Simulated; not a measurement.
# Ta_Li (+4) in a 64-atom cell of LiTaF6 (R-3), part 2 of 2

One charge state (+4) of a antisite in LiTaF6 (R-3), run in a cell of 64 host atoms with 1 Li taken out and 1 Ta put in.

Plane-wave PAW DFT, PBEsol; relaxation and single points of a defect supercell at fixed charge in a uniform background.

So far: Set-up; Relaxation, PBEsol.

## (3) Single point on the relaxed structure

Level of this step: plane-wave PAW DFT, PBEsol; single point of a charged defect supercell on the structure relaxed with PBEsol.

The relaxed structure is kept and the sampling changed to a 2×2×2 shifted mesh. This run also reports how far each state near the gap is spread.

The sampling is now a 2×2×2 shifted mesh.

The input, qp4.point/input.yaml:

```yaml
crystal:
  checkpoint: "../qp4.relax_smeared.run"
  host: checkpoint
total_charge: 4
basis:
  ecutwfc: 420
  xc_grid: 2
hamiltonian:
  xc: pbesol
kpoints:
  mp_grid: { grid: [2, 2, 2], shift: [0.5, 0.5, 0.5] }
scf:
  occupations: { method: fermi_dirac, width: 0.01 }
  max_iter: 60
output:
  forces: true
  eigenvalues: true
  charged_corrections:
    epsilon: 2.05
    static_epsilon: 6.02
    defect_position: [0.25, 0.75, 0.75]
  eigenstates: { localisation: true }
  populations: true
  band_densities: [{ bands: [v1, v1] }, { bands: [c1, c1] }]
  write_density: true
  write_potential: true
  volumetric_format: npy
  elf: true
checkpoint:
  read: "../qp4.relax_smeared.run"
  write: "../qp4.point.run"
  compress: false
  write_wavefunctions: false
  write_every: 100000
```

Run with:

```
> dft run input.yaml --threads 4 --pin off --max-ram 7536MiB --backend cpu --events-out ev --progress --plain --runs-dir out
```

Numbers of over 12 decimals in the logs are rounded to 6 here.

Log:

```text
[...]
crystal.checkpoint: the structure is that of <dir>, a `relax` run, at its step 9: its result, under pbesol at a charge of 4 e; 64 atoms read, 0 with a starting moment; crystal.structure_sha256 for this input is
[...]
Crystal: 64 atoms, lattice volume = 974.976 Å³
Basis set: ecut = 420 eV, 19063 PW (Γ), exchange–correlation on 150×150×150 points (8 copies of the dense FFT grid, shifted against one another)
Bands: 299, of which v1, the nominal top of the filled ones, is band 235 counted from 1 (234 counted from 0)
Symmetry: 1 space group operations
[...]
k-points: 4 of 8 (time reversal used)
[...]
SCF iter   5: F=-128186.288384 eV  HF=-128186.288384 eV  |F-HF|=2.87e-8  |Δ(HF+E_count)|=   5.14e-8  Δρ=2.76e-6  dr2=5.82e-8  ethr=2.13e-11  ⟨swp⟩=8.2  Hψ=6450  notcnv=0
SCF 1 converged in 5 iterations: F = -128186.288384 eV  dr2 = 5.82e-8
[...]
SCF converged after 5 iterations
Free energy (F): -128186.288384 eV
[...]
Internal energy: -128186.288384 eV  (E = F + TS)
E sigma→0 (E₀):  -128186.288384 eV
Fermi energy:    1.964163 eV
[...]
--- Forces (eV/Å), atoms counted from 1 ---
  atom   1  Li     0.00182289    -0.00199149    -0.00132624
  atom   2  Ta    -0.00465393     0.00907250     0.00797710
  atom   3  F     -0.01229307     0.00945929    -0.00041733
  [... 21 atoms left out ...]
  atom  25  Ta     0.00306529     0.00387219    -0.00020009
  [... 1 atom left out ...]
  atom  27  F     -0.00508684    -0.00109453    -0.00076753
  atom  28  F     -0.00340718     0.00017121    -0.00106822
  atom  29  F     -0.00240293    -0.00333092    -0.00208922
  atom  30  F      0.01356442    -0.00285675     0.00341928
  atom  31  F     -0.00235705    -0.00449606     0.00321854
  atom  32  F     -0.00555079    -0.00072516    -0.00552798
  [... 20 atoms left out ...]
  atom  53  F     -0.00278589    -0.01084630    -0.00109931
  [... 2 atoms left out ...]
  atom  56  F      0.00200572     0.01237375     0.00249245
  [... 8 atoms left out ...]
  max |Σ_I F_I| component: 2.79e-6 eV/Å
--- Charged-cell corrections in eV (Makov–Payne, q = +4.000 e, ε = 2.050 of the electrons, 6.020 with the ions) ---
[...]
E_corr1          = +16.368023  (monopole, q²α_M/2εL)
  F Makov-Payne    = n/a  (the rows are of the electrons' constant alone; dft place-levels tells what screens the charge)
[...]
--- Band table (eV) ---
[...]
[... further k-points left out ...]
--- Löwdin populations: 64 sites ---
  site symbol       q [e]
     0     Li      2.2287
     1     Ta     10.8663
     2      F      7.3862
  [... 21 atoms left out ...]
    24     Ta     10.8266
  [... 1 atom left out ...]
    26      F      7.3525
    27      F      7.3520
    28      F      7.3523
    29      F      7.3517
    30      F      7.3522
    31      F      7.3516
  [... 20 atoms left out ...]
    52      F      7.3868
  [... 2 atoms left out ...]
    55      F      7.3863
  [... 8 atoms left out ...]
  spilling = 0.003793 (of n_electrons = 470.000000)
--- Band densities, each state counted as filled ---
  window                                       electrons  max residual (eV)  cut levels
  bands: [v1, v1]                               2.000000             1.3e-9           0
  bands: [c1, c1]                               2.000000             8.4e-5           1
```

Run time: 70 s. Hardware: 4 threads of Arm Neoverse V2, shared host; peak memory 5 GiB; 4.6 min of CPU time.

Reading the cycles: dr2 is the Hartree energy of the density residual (eV), the measure of convergence; HF is the Harris–Foulkes estimate of the energy, which meets the free energy F at convergence.

Under PBEsol at a 2×2×2 shifted mesh the largest force component on this structure is 0.01 eV/Å.

States next to the filling edge at the first k-point, on the run's own zero (eigenstates.tsv). The participation number counts the atoms that a state is spread over, of 64; bands count from 0.

```tsv
spin	band	energy (eV)	occupation	participation	largest share on	share
both	229	0.079	2.00	8.8	F11	0.12
both	230	0.080	2.00	9.7	F21	0.12
both	231	0.081	2.00	9.6	F48	0.12
both	232	0.120	2.00	9.1	F14	0.12
both	233	0.122	2.00	9.3	F21	0.12
both	234	0.123	2.00	9.3	F45	0.12
both	235	3.807	0.00	2.6	Ta25	0.60
both	236	3.807	0.00	2.6	Ta25	0.60
both	237	3.831	0.00	2.6	Ta25	0.60
both	238	5.495	0.00	14.0	Ta50	0.14
both	239	5.516	0.00	10.1	Ta50	0.21
```

Under PBEsol at the first k-point of a 2×2×2 shifted mesh, the highest filled state is spread over 9 of 64 atoms, and the lowest empty one, 3.68 eV above it, is spread over 3 of 64 atoms.

Löwdin populations of the atoms near the centre, and their excess over far atoms of the same element, which can also hold differences between inequivalent host sites (the log counts sites from 0):

```tsv
atom	distance from the centre (Å)	electrons	excess
Ta25	0.00	10.827	-0.046
F32	1.91	7.352	-0.057
F28	1.91	7.352	-0.057
F30	1.91	7.352	-0.057
F27	1.91	7.353	-0.057
F31	1.91	7.352	-0.057
F29	1.91	7.352	-0.057
F53	4.00	7.387	-0.022
```

Smooth density of the highest filled band in the ac plane at fractional y = 0.750, through the centre, with atoms of Li and Ta within 0.45 Å of it.

Ten steps, logarithmic in the rise over the least value, from '_' (-0.05 × 1e-3 Å⁻³) to '@' (2.61 × 1e-3 Å⁻³), each cell a mean:
```
::::::::::::::::::::::::::::::::--**%%@@@@##++--::::::::::::::
::::::::::::::::::::::::::::::::::++##@@@@@@##++--::..::::::::
::::::::..::::::::::::..__::::------==##%%%%##++--::::::::::::
::::::::::::::::::::::::::::::--====--++..++++==--::::::::::..
::::::::::::::::::::::::::::::::::--::::----::::::::::::::..::
::::::::::::::::::::::::::::::::::::::::::::::..::::::::::::::
::::::::::::::::::::::::::::::::::::::::::::::..::::::::::::::
::::::::..::::::::::..::::::::::::::::::::::------======::----
--::::__--..::::::::::::::::::::..::::::::::--++******++..--==
--::::::__::::::::::::::::::::::::::..::::::--++##%%@@%%##----
::::::::::..::::::::::::::::::::::::::::::::::==**%%@@@@%%**--
::::::::::::::::::::::::::::::..::::::::::::::::==**%%%%##**--
====--::::::::::::::..::::::::::::::::::::::::------==++++----
####**==::::::::::::--::::::::::::::::::::::--++++++++--::--++
%%@@@@%%++==::::::::----::::::------::::..::--++##%%##**==--**
##@@@@@@++==::::::::::--::::::::----::::::::--==**%%@@%%**==++
++##%%%%**==::::::::::::::::::::::::::::::::::::==**##%%##++--
--==****++--::..::::--======--::--======--::::..::--++****++::
::::--------::::::::==**####**==::++**##**==--::::::--------::
::::::::::::::::::::==**%%@@%%##====**%%%%##++--::::::::::::::
--::::::----::::::::++==%%@@@@%%**--++##%%%%##++--::..::::----
--::::::::--::::::::::--##%%%%%%**--..++**##**++--::::::..::--
::::::::::::::::::::::::--==++++==--------======--::::::::::::
::::::::::::::::::::::::::::::::--==**##**==::::::::::::::::::
```
Columns run along a (11.1 Å), rows up along c (11.1 Å). Atoms in or near the plane, at fractional coordinates: Li at (0.25, 0.25), Ta at (0.25, 0.75), Li at (0.75, 0.25), Li at (0.75, 0.75).

Smooth density of the lowest empty band in the ac plane at fractional y = 0.750, through the centre, with atoms of Li and Ta within 0.45 Å of it.

Ten steps, logarithmic in the rise over the least value, from '0' (0.00 Å⁻³) to '9' (0.46 Å⁻³), each cell a mean:
```
0000000000000000000000000000000
0001222100000000000000000000000
0002466420000000000000000000000
0103589862000000000000000000000
0003689984310000000000000000000
0002689778741000000000000000000
0000256789963000000000000000000
0000013799863000000000000000000
0000001478752011000000000000000
0000000024432000000000000000000
0000000000111000000000000000000
0000000000000000000000000000000
0000000000000000000000000000000
0000000000000000000000000000000
0000000000000000000000000000000
0000000000000000000000000000000
0000000000000000000000000000000
0000000000000000000000000000000
0000000000000000000000000000000
0000000000000000000000000000000
0000000000000000000000000000000
0000000000000000000000000000000
0000000000000000000000000000000
0000000000000000000000000000000
```
Columns run along a (11.1 Å), rows up along c (11.1 Å). Atoms in or near the plane, at fractional coordinates: Li at (0.25, 0.25), Ta at (0.25, 0.75), Li at (0.75, 0.25), Li at (0.75, 0.75).

ELF in the ac plane at fractional y = 0.750, through the centre, with atoms of Li and Ta within 0.45 Å of it. It is the smooth field of the valence electrons, not physical close to the nuclei.

Ten even steps from '_' (0.02 × 1e-1) to '@' (9.85 × 1e-1), each cell a mean:
```
______________________________________::::..__________________
::::__________________________________..--::________________..
==++==..________..::::______..::--..____....________________::
==****==..::--::..::::..______--====::______________________..
..==++==..==##**++::..________..--====..__..++==______________
____..::..==**::--**::____________......__..@@@@##____________
__________..++++==**++..----::______________--%%@@::__..::--..
::______......--++**==..==****--________________..____..--++==
--..____..--::........__--****++::______________________..--==
..________......__________::====::________________::::______..
______________________________..__________________..--::______
____________________________________________________....______
______________________________________________________________
________________..::::..____..::--::__________________________
....____________..====--..____--==++::____________....________
..::::..__________::====::____..--====..__________::--::______
__......____--++::__......________....____..++==____::..______
____________**@@@@--______________________..@@@@##____________
____________..**@@**________________________--%%@@::__________
______..::::..__....____..::::________::::..____..____..::::..
::____..==++--..__________..::..______..::::__________..==++==
--..____::----..________________________________________..====
::..______....______________________________________________::
______________________________________________________________
```
Columns run along a (11.1 Å), rows up along c (11.1 Å). Atoms in or near the plane, at fractional coordinates: Li at (0.25, 0.25), Ta at (0.25, 0.75), Li at (0.75, 0.25), Li at (0.75, 0.75).

## (4) What came out

```
charge                                                                 : +4
total moment                                                           : none, the run has no spin polarisation
energy gained in the first finished relaxation of this state as set up : 8.50 eV, from the randomly displaced start
largest displacement from the ideal sites                              : 0.46 Å
neighbours of Ta25                                                     : F 1.91, F 1.91, F 1.91, F 1.91, F 1.91, F 1.91 Å
move of Ta25 off its site                                              : 0.00 Å
highest filled state at the first k-point                              : spread over 9 of 64 atoms
lowest empty state at the first k-point                                : 3.68 eV above it, spread over 3 of 64 atoms
```

What this shows: At charge +4 the cell relaxes by 8.50 eV from its start (a figure that depends in part on that start) in its first finished relaxation; after the last one (PBEsol) atoms stand up to 0.46 Å from the ideal sites; at the first k-point the highest filled state is spread over 9 of 64 atoms and the lowest empty one lies 3.68 eV above it. The energy fell by 8.498 eV from the randomly displaced start; against the sites as typed, F40 ends farthest off, by 0.46 Å, once the mean shift is taken out. Fixed occupations did not converge here, and a width of 0.01 eV did. Limits: PBEsol makes the gap too small and tends to spread out bound carriers; spin–orbit coupling, which can matter with heavy atoms, is left out.

[Logs are printed without paths, hosts, clocks, repeated set-up lines and the standing remarks that a program may print on its own settings, such as how far it seeks lower states.]

[Hosts, paths, dates, database ids (printed as entryN), source tags and the programs' standing remarks are cut or masked in the printed files.]

[A defect's name tells the site on which it was built; relaxed atoms can leave that site.]

[For some hosts the program warned that the k-mesh of the response run may be too coarse for force constants and the static dielectric constant; such warnings are not shown here.]
